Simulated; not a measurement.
**The hydrogen on a lattice site H_O in Al2O3 (R-3c) at charge 0**

Wanted: the geometry of H_O at charge 0 in Al2O3 (R-3c), and the states that it brings. We take a cell of 80 host atoms with 1 O taken out and 1 H put in.

Main program and level: unnamed code; plane-wave PAW DFT, PBEsol; relaxation and single points of a defect supercell.

### Step 1. The structure

The cell holds 80 atoms: 32 Al, 47 O and 1 H. Its edges and angles: a = 10.280 Å, b = 10.280 Å, c = 10.280 Å, α = 55.3°, β = 55.3°, γ = 55.3°. It derives from Al2O3 (space group R-3c). Nearest the centre at fractional (0.625, 0.278, 0.472): H49 at 0.00 Å, Al41 at 1.86 Å, Al2 at 1.86 Å, Al54 at 1.97 Å, Al53 at 1.97 Å, O16 at 2.53 Å, O80 at 2.53 Å, O58 at 2.62 Å.

The host's dielectric constants go in as inputs: (3.30, 3.30, 3.26) for the electrons alone, (9.72, 9.72, 11.81) with the ions, computed on the host (DFPT, PBEsol).

The cell's shortest repeat is 9.5 Å.

Spin is on, and the cell's moment is fixed at 1 μB.

### Step 2. Geometry, PBEsol

Random displacements of about 0.05 Å break the site symmetry at the start, so that the relaxation can reach a distorted minimum if there is one. Forces are taken at one point at (¼, ¼, ¼). The electron count is odd, so at least one spin is unpaired; this run locks the moment at 1 μB.

q0_M1.relax/input.yaml reads:

```yaml
crystal:
  lattice:
    - [4.77386743, 2.75619364, 8.67653806]
    - [-4.77386743, 2.75619364, 8.67653806]
    - [0.0, -5.51238729, 8.67653806]
  atoms:
    - { symbol: Al, position: [0.32396044, 0.32396044, 0.32396044] }
    - { symbol: Al, position: [0.42603956, 0.42603956, 0.42603956] }
    - { symbol: Al, position: [0.07396044, 0.07396044, 0.07396044] }
    - { symbol: Al, position: [0.17603956, 0.17603956, 0.17603956] }
    - { symbol: O, position: [0.22207012, 0.02792988, 0.375] }
    - { symbol: O, position: [0.47207012, 0.125, 0.27792988] }
    - { symbol: O, position: [0.02792988, 0.375, 0.22207012] }
    - { symbol: O, position: [0.375, 0.22207012, 0.02792988] }
    - { symbol: O, position: [0.125, 0.27792988, 0.47207012] }
    - { symbol: O, position: [0.27792988, 0.47207012, 0.125] }
    - { symbol: Al, position: [0.32396044, 0.32396044, 0.82396044] }
    - { symbol: Al, position: [0.42603956, 0.42603956, 0.92603956] }
    - { symbol: Al, position: [0.07396044, 0.07396044, 0.57396044] }
    - { symbol: Al, position: [0.17603956, 0.17603956, 0.67603956] }
    - { symbol: O, position: [0.22207012, 0.02792988, 0.875] }
    - { symbol: O, position: [0.47207012, 0.125, 0.77792988] }
    - { symbol: O, position: [0.02792988, 0.375, 0.72207012] }
    - { symbol: O, position: [0.375, 0.22207012, 0.52792988] }
    - { symbol: O, position: [0.125, 0.27792988, 0.97207012] }
    - { symbol: O, position: [0.27792988, 0.47207012, 0.625] }
    - { symbol: Al, position: [0.32396044, 0.82396044, 0.32396044] }
    - { symbol: Al, position: [0.42603956, 0.92603956, 0.42603956] }
    - { symbol: Al, position: [0.07396044, 0.57396044, 0.07396044] }
    - { symbol: Al, position: [0.17603956, 0.67603956, 0.17603956] }
    - { symbol: O, position: [0.22207012, 0.52792988, 0.375] }
    - { symbol: O, position: [0.47207012, 0.625, 0.27792988] }
    - { symbol: O, position: [0.02792988, 0.875, 0.22207012] }
    - { symbol: O, position: [0.375, 0.72207012, 0.02792988] }
    - { symbol: O, position: [0.125, 0.77792988, 0.47207012] }
    - { symbol: O, position: [0.27792988, 0.97207012, 0.125] }
    - { symbol: Al, position: [0.32396044, 0.82396044, 0.82396044] }
    - { symbol: Al, position: [0.42603956, 0.92603956, 0.92603956] }
    - { symbol: Al, position: [0.07396044, 0.57396044, 0.57396044] }
    - { symbol: Al, position: [0.17603956, 0.67603956, 0.67603956] }
    - { symbol: O, position: [0.22207012, 0.52792988, 0.875] }
    - { symbol: O, position: [0.47207012, 0.625, 0.77792988] }
    - { symbol: O, position: [0.02792988, 0.875, 0.72207012] }
    - { symbol: O, position: [0.375, 0.72207012, 0.52792988] }
    - { symbol: O, position: [0.125, 0.77792988, 0.97207012] }
    - { symbol: O, position: [0.27792988, 0.97207012, 0.625] }
    - { symbol: Al, position: [0.82396044, 0.32396044, 0.32396044] }
    - { symbol: Al, position: [0.92603956, 0.42603956, 0.42603956] }
    - { symbol: Al, position: [0.57396044, 0.07396044, 0.07396044] }
    - { symbol: Al, position: [0.67603956, 0.17603956, 0.17603956] }
    - { symbol: O, position: [0.72207012, 0.02792988, 0.375] }
    - { symbol: O, position: [0.97207012, 0.125, 0.27792988] }
    - { symbol: O, position: [0.52792988, 0.375, 0.22207012] }
    - { symbol: O, position: [0.875, 0.22207012, 0.02792988] }
    - { symbol: H, position: [0.625, 0.27792988, 0.47207012] }
    - { symbol: O, position: [0.77792988, 0.47207012, 0.125] }
    - { symbol: Al, position: [0.82396044, 0.32396044, 0.82396044] }
    - { symbol: Al, position: [0.92603956, 0.42603956, 0.92603956] }
    - { symbol: Al, position: [0.57396044, 0.07396044, 0.57396044] }
    - { symbol: Al, position: [0.67603956, 0.17603956, 0.67603956] }
    - { symbol: O, position: [0.72207012, 0.02792988, 0.875] }
    - { symbol: O, position: [0.97207012, 0.125, 0.77792988] }
    - { symbol: O, position: [0.52792988, 0.375, 0.72207012] }
    - { symbol: O, position: [0.875, 0.22207012, 0.52792988] }
    - { symbol: O, position: [0.625, 0.27792988, 0.97207012] }
    - { symbol: O, position: [0.77792988, 0.47207012, 0.625] }
    - { symbol: Al, position: [0.82396044, 0.82396044, 0.32396044] }
    - { symbol: Al, position: [0.92603956, 0.92603956, 0.42603956] }
    - { symbol: Al, position: [0.57396044, 0.57396044, 0.07396044] }
    - { symbol: Al, position: [0.67603956, 0.67603956, 0.17603956] }
    - { symbol: O, position: [0.72207012, 0.52792988, 0.375] }
    - { symbol: O, position: [0.97207012, 0.625, 0.27792988] }
    - { symbol: O, position: [0.52792988, 0.875, 0.22207012] }
    - { symbol: O, position: [0.875, 0.72207012, 0.02792988] }
    - { symbol: O, position: [0.625, 0.77792988, 0.47207012] }
    - { symbol: O, position: [0.77792988, 0.97207012, 0.125] }
    - { symbol: Al, position: [0.82396044, 0.82396044, 0.82396044] }
    - { symbol: Al, position: [0.92603956, 0.92603956, 0.92603956] }
    - { symbol: Al, position: [0.57396044, 0.57396044, 0.57396044] }
    - { symbol: Al, position: [0.67603956, 0.67603956, 0.67603956] }
    - { symbol: O, position: [0.72207012, 0.52792988, 0.875] }
    - { symbol: O, position: [0.97207012, 0.625, 0.77792988] }
    - { symbol: O, position: [0.52792988, 0.875, 0.72207012] }
    - { symbol: O, position: [0.875, 0.72207012, 0.52792988] }
    - { symbol: O, position: [0.625, 0.77792988, 0.97207012] }
    - { symbol: O, position: [0.77792988, 0.97207012, 0.625] }
  host:
    repeats: [2, 2, 2]
    atoms:
      - { symbol: Al, position: [0.64792089, 0.64792089, 0.64792089] }
      - { symbol: Al, position: [0.85207911, 0.85207911, 0.85207911] }
      # ... 8 more atoms of the perfect host
basis:
  ecutwfc: 420
  xc_grid: 2
hamiltonian:
  xc: pbesol
kpoints:
  mp_grid: { grid: [1, 1, 1], shift: [0.25, 0.25, 0.25] }
magnetization:
  spin_polarized: true
  initial_magnetization: 1
  spin_locking: { lock_magnetization: hard }
scf:
  occupations: { method: fixed }
  max_iter: 60
output:
  forces: true
  charged_corrections:
    epsilon: [3.3, 3.3, 3.26]
    static_epsilon: [9.72, 9.72, 11.81]
    defect_position: [0.625, 0.278073, 0.471927]
relax:
  f_tol: 0.02
  max_steps: 80
  random_displacement: { amplitude: 0.05, seed: 3378 }
checkpoint:
  write: "../q0_M1.relax.run"
  compress: false
  write_wavefunctions: true
  write_every: 100000
```

The run is started by

```console
dft run input.yaml --threads 8 --pin off --max-ram 22609MiB --backend cpu --events-out ev --progress --plain --runs-dir out
```

Numbers of over 12 decimals in the logs are rounded to 6 here.

The log of the run:

```text
[... repeated set-up lines and file paths are left out, and long positions are rounded to six places ...]
Engine: dft, aarch64-unknown-linux-gnu
Pseudopotentials: kind: paw
Pseudopotential: Al, paw, valence charge 3, recommended cutoff 420 eV (normal), Al.paw
Pseudopotential: O, paw, valence charge 6, recommended cutoff 420 eV (normal), O.paw
Pseudopotential: H, paw, valence charge 1, recommended cutoff 420 eV (normal), H.paw
Functional definition: PBEsol
  exchange = pbesol_x
  correlation = pbesol_c
Crystal: 80 atoms, lattice volume = 684.980 Å³
Basis set: ecut = 420 eV, 13367 PW (Γ), exchange–correlation on 144×144×144 points (8 copies of the dense FFT grid, shifted against one another)
Bands: 270, of which v1, the nominal top of the filled ones, is band 190 counted from 1 (189 counted from 0)
Symmetry: 1 space group operations
k-points: 1
Non-local potential: Al, projectors of the file, l = 0: 2, l = 1: 2, l = 2: 1
Non-local potential: O, projectors of the file, l = 0: 2, l = 1: 2, l = 2: 1
Non-local potential: H, projectors of the file, l = 0: 2, l = 1: 1
PAW form: soft (Blöchl's): semilocal exchange-correlation on the pseudo side does not see the compensation charge
PAW frozen core: Al, regenerated for the run's functional, and the local potential with it (the file was generated under x = pbe(κ = 0.804, μ = 0.219515), c = pbe(β = 0.066725))
PAW frozen core: O, regenerated for the run's functional, and the local potential with it (the file was generated under x = pbe(κ = 0.804, μ = 0.219515), c = pbe(β = 0.066725))
PAW one-centre angular grid: Al, 110 points (default); XC on 64 Gauss nodes
PAW one-centre angular grid: O, 110 points (default); XC on 64 Gauss nodes
PAW one-centre angular grid: H, 110 points (default); XC on 64 Gauss nodes
Initial density: superposition of atomic densities (chi_scale 0.1, normalization cell, long waves kept (reshape's long-wave potential 0.27 eV rms))
Starting moments: Σ|m| = 1 μB on 80 of 80 sites
Initial wavefunctions: pseudopotential atomic-orbital guess
Functional: x = pbesol(κ = 0.804, μ = 0.123457), c = pbesol(β = 0.046)
SCF iter   1: F=—  HF=-43303.757081 eV  |F-HF|=—  |Δ(HF+E_count)|=         —  Δρ=5.75e-2 (↑5.69e-2 ↓5.75e-2)  dr2=8.77e1  dr2_m=1.04e-1  M=1.000 μB ∫|m|=1.007 μB  β_m=0.30  ethr=3.10e-3  ⟨swp⟩=4.0  Hψ=1664  notcnv=0  defer=154
preconditioner: auto → Resta (q_TF=auto, 2.472 Å⁻¹)  ε∞=3.3  [insulator: Δε(μ)=0.413 eV  Ē_g=18.196 eV  n_scr=174 (ndim 8)  ℏωp=27.6 eV  f_vac=0.000  ε∞_Penn≈3.3]
spin=Collinear: Resta preconditioning applied to the charge; magnetization (m = ρ↑ − ρ↓) channel mixes plain (no charge-response kernel on spin).
SCF iter   2: F=—  HF=-43283.794964 eV  |F-HF|=—  |Δ(HF+E_count)|=    2.00e1  Δρ=2.85e-2 (↑2.83e-2 ↓2.85e-2)  dr2=2.22e1  dr2_m=5.54e-2  M=1.000 μB ∫|m|=1.010 μB  β_m=0.43  ethr=3.10e-3  ⟨swp⟩=2.0  Hψ=906  notcnv=0  defer=154
SCF iter   3: F=—  HF=-43277.839275 eV  |F-HF|=—  |Δ(HF+E_count)|=    5.96e0  Δρ=1.26e-2 (↑1.26e-2 ↓1.25e-2)  dr2=2.24e0  dr2_m=6.96e-3  M=1.000 μB ∫|m|=1.025 μB  β_m=0.68  ethr=3.10e-3  ⟨swp⟩=2.0  Hψ=770  notcnv=0  defer=154
SCF iter   4: F=—  HF=-43277.421073 eV  |F-HF|=—  |Δ(HF+E_count)|=   4.18e-1  Δρ=1.04e-3 (↑1.04e-3 ↓9.88e-4)  dr2=2.16e-2  dr2_m=3.97e-4  M=1.000 μB ∫|m|=1.043 μB  β_m=0.82  ethr=5.90e-4  ⟨swp⟩=2.0  Hψ=620  notcnv=0  defer=157
SCF iter   5: F=—  HF=-43277.426329 eV  |F-HF|=—  |Δ(HF+E_count)|=   5.26e-3  Δρ=4.78e-4 (↑4.78e-4 ↓4.62e-4)  dr2=4.62e-3  dr2_m=1.90e-5  M=1.000 μB ∫|m|=1.040 μB  β_m=0.76  ethr=5.71e-6  ⟨swp⟩=3.0  Hψ=806  notcnv=0  defer=157
SCF iter   6: F=—  HF=-43277.426581 eV  |F-HF|=—  |Δ(HF+E_count)|=   2.52e-4  Δρ=1.97e-4 (↑1.97e-4 ↓1.96e-4)  dr2=7.73e-4  dr2_m=1.69e-6  M=1.000 μB ∫|m|=1.040 μB  β_m=0.73  ethr=1.22e-6  ⟨swp⟩=2.0  Hψ=819  notcnv=0  defer=157
SCF iter   7: F=—  HF=-43277.426649 eV  |F-HF|=—  |Δ(HF+E_count)|=   6.83e-5  Δρ=4.63e-5 (↑4.57e-5 ↓4.63e-5)  dr2=6.13e-5  dr2_m=5.92e-7  M=1.000 μB ∫|m|=1.040 μB  β_m=0.83  ethr=2.04e-7  ⟨swp⟩=2.0  Hψ=744  notcnv=0  defer=157
SCF iter   8: F=-43277.426692 eV  HF=-43277.426692 eV  |F-HF|=1.79e-7  |Δ(HF+E_count)|=   4.29e-5  Δρ=1.62e-5 (↑1.62e-5 ↓1.58e-5)  dr2=7.16e-6  dr2_m=1.82e-8  M=1.000 μB ∫|m|=1.040 μB  ethr=2.64e-9  ⟨swp⟩=3.5  Hψ=1307  notcnv=0
SCF 1 converged in 8 iterations: F = -43277.426692 eV  dr2 = 7.16e-6
  greatest PAW one-centre occupation: 0.868 electrons in one spin orbital (limit 2), on the O atom at site 17 (counted from 0), in its partial waves of l = 0
relax step   1: F+E_penalty+E_count = -43277.42669225 eV  Δ(F+E_penalty+E_count) = +0.000e0 eV  max|allowed force component| = 1.725e0 eV/Å  Δτ_max = 0.0000 Å  (8 SCF iters, dr2 threshold 1.00e-5 eV, accepted)
[... the SCF cycles and remarks between the steps are left out from here to the last step ...]
relax step   2: F+E_penalty+E_count = -43278.86815850 eV  Δ(F+E_penalty+E_count) = -1.441e0 eV  max|allowed force component| = 9.929e-1 eV/Å  Δτ_max = 0.0884 Å  (5 SCF iters, dr2 threshold 1.00e-4 eV, accepted)
relax step   3: F+E_penalty+E_count = -43279.43297953 eV  Δ(F+E_penalty+E_count) = -5.648e-1 eV  max|allowed force component| = 1.121e0 eV/Å  Δτ_max = 0.1665 Å  (6 SCF iters, dr2 threshold 6.16e-5 eV, accepted)
relax step   4: F+E_penalty+E_count = -43279.61848472 eV  Δ(F+E_penalty+E_count) = -1.855e-1 eV  max|allowed force component| = 5.103e-1 eV/Å  Δτ_max = 0.1399 Å  (5 SCF iters, dr2 threshold 1.00e-4 eV, accepted)
relax step   5: F+E_penalty+E_count = -43279.67029756 eV  Δ(F+E_penalty+E_count) = -5.181e-2 eV  max|allowed force component| = 1.414e-1 eV/Å  Δτ_max = 0.1220 Å  (5 SCF iters, dr2 threshold 5.40e-5 eV, accepted)
relax step   6: F+E_penalty+E_count = -43279.68011873 eV  Δ(F+E_penalty+E_count) = -9.821e-3 eV  max|allowed force component| = 7.691e-2 eV/Å  Δτ_max = 0.0330 Å  (6 SCF iters, dr2 threshold 1.54e-6 eV, accepted)
relax step   7: F+E_penalty+E_count = -43279.68209843 eV  Δ(F+E_penalty+E_count) = -1.980e-3 eV  max|allowed force component| = 3.686e-2 eV/Å  Δτ_max = 0.0151 Å  (5 SCF iters, dr2 threshold 4.54e-7 eV, accepted)
SCF iter   1: F=—  HF=-43279.682357 eV  |F-HF|=—  |Δ(HF+E_count)|=         —  Δρ=1.57e-4 (↑1.57e-4 ↓1.38e-4)  dr2=4.68e-4  dr2_m=1.42e-5  M=1.000 μB ∫|m|=1.043 μB  β_m=0.30  ethr=1.79e-6  ⟨swp⟩=4.5  Hψ=1052  notcnv=0  defer=157
SCF iter   2: F=—  HF=-43279.682298 eV  |F-HF|=—  |Δ(HF+E_count)|=   5.93e-5  Δρ=1.14e-4 (↑1.14e-4 ↓9.93e-5)  dr2=2.41e-4  dr2_m=7.85e-6  M=1.000 μB ∫|m|=1.043 μB  β_m=0.65  ethr=1.24e-7  ⟨swp⟩=1.5  Hψ=557  notcnv=0  defer=155
SCF iter   3: F=—  HF=-43279.682246 eV  |F-HF|=—  |Δ(HF+E_count)|=   5.14e-5  Δρ=2.17e-5 (↑2.17e-5 ↓1.99e-5)  dr2=8.09e-6  dr2_m=1.02e-7  M=1.000 μB ∫|m|=1.043 μB  β_m=0.61  ethr=6.37e-8  ⟨swp⟩=2.0  Hψ=673  notcnv=0  defer=152
SCF iter   4: F=—  HF=-43279.682725 eV  |F-HF|=—  |Δ(HF+E_count)|=   4.78e-4  Δρ=6.98e-6 (↑6.98e-6 ↓6.66e-6)  dr2=7.65e-7  dr2_m=1.28e-8  M=1.000 μB ∫|m|=1.043 μB  β_m=0.78  ethr=2.13e-9  ⟨swp⟩=2.0  Hψ=719  notcnv=0  defer=152
iter 5 did not close the SCF: its close was put off for a magnetic moment that had not settled (scf_convergence_deferred on its scf_iter line)
SCF iter   5: F=-43279.682724 eV  HF=-43279.682725 eV  |F-HF|=2.83e-8  |Δ(HF+E_count)|=   7.01e-8  Δρ=1.52e-6 (↑1.48e-6 ↓1.52e-6)  dr2=4.59e-8  dr2_m=6.07e-10  M=1.000 μB ∫|m|=1.043 μB  β_m=0.76  ethr=2.64e-11  ⟨swp⟩=4.0  Hψ=1355  notcnv=0
SCF iter   6: F=-43279.682724 eV  HF=-43279.682725 eV  |F-HF|=5.37e-9  |Δ(HF+E_count)|=   4.68e-9  Δρ=7.38e-7 (↑7.38e-7 ↓6.93e-7)  dr2=9.12e-9  dr2_m=2.50e-10  M=1.000 μB ∫|m|=1.043 μB  ethr=1.21e-11  ⟨swp⟩=1.0  Hψ=1293  notcnv=0
SCF 8 converged in 6 iterations: F = -43279.682724 eV  dr2 = 9.12e-9
relax step   8: F+E_penalty+E_count = -43279.68272450 eV  Δ(F+E_penalty+E_count) = -6.261e-4 eV  max|allowed force component| = 1.221e-2 eV/Å  Δτ_max = 0.0054 Å  (6 SCF iters, accepted)
NSCF: frozen V_eff on 1 k-points
the band table was solved once a step of the walk had ended and its energy, with any forces and stress, was formed, with the checks that follow a solve (2844 applications of the Hamiltonian). They found nothing against the state; [...]
SCF converged after 6 iterations
Stability checked in part: among states of this total moment the steps that led to this state did not find it unstable. No probe was made; neither looks for a lower state of another moment (fixed_total_moment; see scf.lower_state_search)
Magnetization: 1.0000 μB (190.0000 up, 189.0000 down)
Absolute magnetization: 1.0469 μB (∫|ρ↑−ρ↓|, with the PAW one-centre terms)
Spin contamination: 0.0019 ħ² per cell (⟨S²⟩ above its minimum at these occupations)
Per-site moments (μB) at R_I (Å): [(0.000354646, 0.760649), (0.061864, 0.772924), (0.000134727, 0.766328), [... 77 left out ...]
Free energy (F): -43279.682724 eV
Harris-Foulkes:  -43279.682725 eV  (|F-HF|=5.37e-9)
Internal energy: -43279.682724 eV  (E = F + TS)
E sigma→0 (E₀):  -43279.682724 eV
Fermi energy:    12.755134 (↑ 12.755134, ↓ 7.407105) eV
--- Per-component energies (eV) ---
  E_band       = 436.502028
  E_kinetic    = 9265.230941
  E_local      = -15844.517623  (includes V_loc(G=0)·N_el)
  E_nonlocal   = 2567.317362
  E_hartree    = 5868.221607
  E_xc         = -4782.444350
  E_vxc        = -5458.457747  (∫ρ·V_xc dr)
  E_paw        = -21742.714431  (= ΣΔE_a)
  E_vpaw       = -1829.629070  (= ΣTr[D̂ρ^β])
  E_aug_tail   = 0.117404  (compensation charges beyond the density's cutoff)
  E_ewald      = -18613.164614
  E_core_change = 2.270981  (= ΣΔE_core)
  E_smearing   = -0.000000  (= −TS)
  E_closure    = 0.000000  (closes the sum)
  Σ components = -43279.682724   (vs F -43279.682724, Δ=0.00e0)
--- Forces (eV/Å), atoms counted from 1 ---
  atom   1  Al     0.00969533     0.00352868     0.00125956
  atom   2  Al    -0.01220697     0.00419238    -0.00190446
  [... 13 atoms left out ...]
  atom  16  O     -0.00256065     0.00736884     0.00117221
  [... 1 atom left out ...]
  atom  18  O     -0.00095142    -0.00468057     0.00156023
  [... 22 atoms left out ...]
  atom  41  Al    -0.00748408    -0.00310338     0.00309330
  [... 7 atoms left out ...]
  atom  49  H     -0.00525912    -0.00930607    -0.00301928
  [... 3 atoms left out ...]
  atom  53  Al     0.00611265    -0.00739530     0.00301739
  atom  54  Al     0.00233443     0.00509145     0.00692922
  [... 3 atoms left out ...]
  atom  58  O     -0.00417238     0.00017995     0.00060168
  [... 6 atoms left out ...]
  atom  65  O      0.00169406    -0.00152585    -0.01152403
  [... 14 atoms left out ...]
  atom  80  O      0.00585903    -0.00401649    -0.00003019
  max |Σ_I F_I| component: 2.86e-5 eV/Å
--- Band table (eV) ---
  k-point 0 ↑: bands = ["-11.6029", "-11.0838", "-10.6555", "-10.6333", [... 262 left out ...] "20.4066", "20.5077", "20.5217", "20.5893"]
  k-point 0 ↓: bands = ["-11.5961", "-11.0767", "-10.6496", "-10.6261", [... 262 left out ...] "20.4290", "20.5271", "20.5658", "20.6092"]
--- Relaxed structure (8 steps of the walk, 8 accepted, 0 SCFs on fresh bases) ---
  F+E_penalty+E_count = -43279.68272450 eV   max|allowed force component| = 1.221e-2 eV/Å
  atoms:
    - { symbol: Al, position: [0.320952, 0.322077, 0.324327] }
    - { symbol: Al, position: [0.417983, 0.423569, 0.429079] }
    [... 13 atoms left out ...]
    - { symbol: O, position: [0.473356, 0.127304, 0.773345] }
    [... 1 atom left out ...]
    - { symbol: O, position: [0.363341, 0.217337, 0.529085] }
    [... 22 atoms left out ...]
    - { symbol: Al, position: [0.836902, 0.324825, 0.320136] }
    [... 7 atoms left out ...]
    - { symbol: H, position: [0.660999, 0.279818, 0.465282] }
    [... 3 atoms left out ...]
    - { symbol: Al, position: [0.561384, 0.078619, 0.574127] }
    - { symbol: Al, position: [0.684307, 0.175492, 0.672350] }
    [... 3 atoms left out ...]
    - { symbol: O, position: [0.882049, 0.222009, 0.530174] }
    [... 6 atoms left out ...]
    - { symbol: O, position: [0.724940, 0.529502, 0.373798] }
    [... 14 atoms left out ...]
    - { symbol: O, position: [0.774298, 0.979195, 0.621765] }
```

It took 83 s on 8 threads of Arm Neoverse V2, shared host; peak memory 2.3 GiB.

Step by step:

| step | energy less that of the first step (eV) | largest force component (eV/Å) |
| --- | --- | --- |
| 1 | 0.0000 | 1.7247 |
| 2 | -1.4415 | 0.9929 |
| 3 | -2.0063 | 1.1205 |
| 4 | -2.1918 | 0.5103 |
| 5 | -2.2436 | 0.1414 |
| 6 | -2.2534 | 0.0769 |
| 7 | -2.2554 | 0.0369 |
| 8 | -2.2560 | 0.0122 |

The atoms that moved most (Å, from the sites as typed, ahead of the random displacement, the mean shift of all atoms taken out):

| atom | dx | dy | dz | length |
| --- | --- | --- | --- | --- |
| H49 | 0.167 | 0.141 | 0.273 | 0.350 |
| O18 | -0.029 | -0.053 | -0.129 | 0.142 |
| Al41 | 0.062 | 0.058 | 0.090 | 0.124 |
| Al53 | -0.078 | -0.024 | -0.064 | 0.103 |
| O58 | 0.038 | 0.006 | 0.084 | 0.092 |
| Al2 | -0.022 | -0.047 | -0.061 | 0.080 |
| Al54 | 0.046 | 0.040 | 0.039 | 0.073 |
| Al14 | -0.030 | -0.043 | -0.029 | 0.060 |

The largest force component ends at 0.0122 eV/Å, within the tolerance of 0.02 eV/Å. The energy fell by 2.26 eV, counted from the randomly displaced start.

Neighbours of H49 at the end:

| atom | distance (Å) |
| --- | --- |
| Al41 | 1.676 |
| Al54 | 1.852 |
| Al2 | 2.190 |
| Al53 | 2.248 |
| O58 | 2.387 |
| O80 | 2.424 |
| O65 | 2.525 |
| O57 | 2.612 |
| O16 | 2.656 |

(Part 1 of 2 ends here.)

[Logs are printed without paths, hosts, clocks, repeated set-up lines and the standing remarks that a program may print on its own settings, such as how far it seeks lower states.]

[Hosts, paths, dates, database ids (printed as entryN), source tags and the programs' standing remarks are cut or masked in the printed files.]

[A defect's name tells the site on which it was built; relaxed atoms can leave that site.]

[For some hosts the program warned that the k-mesh of the response run may be too coarse for force constants and the static dielectric constant; such warnings are not shown here.]
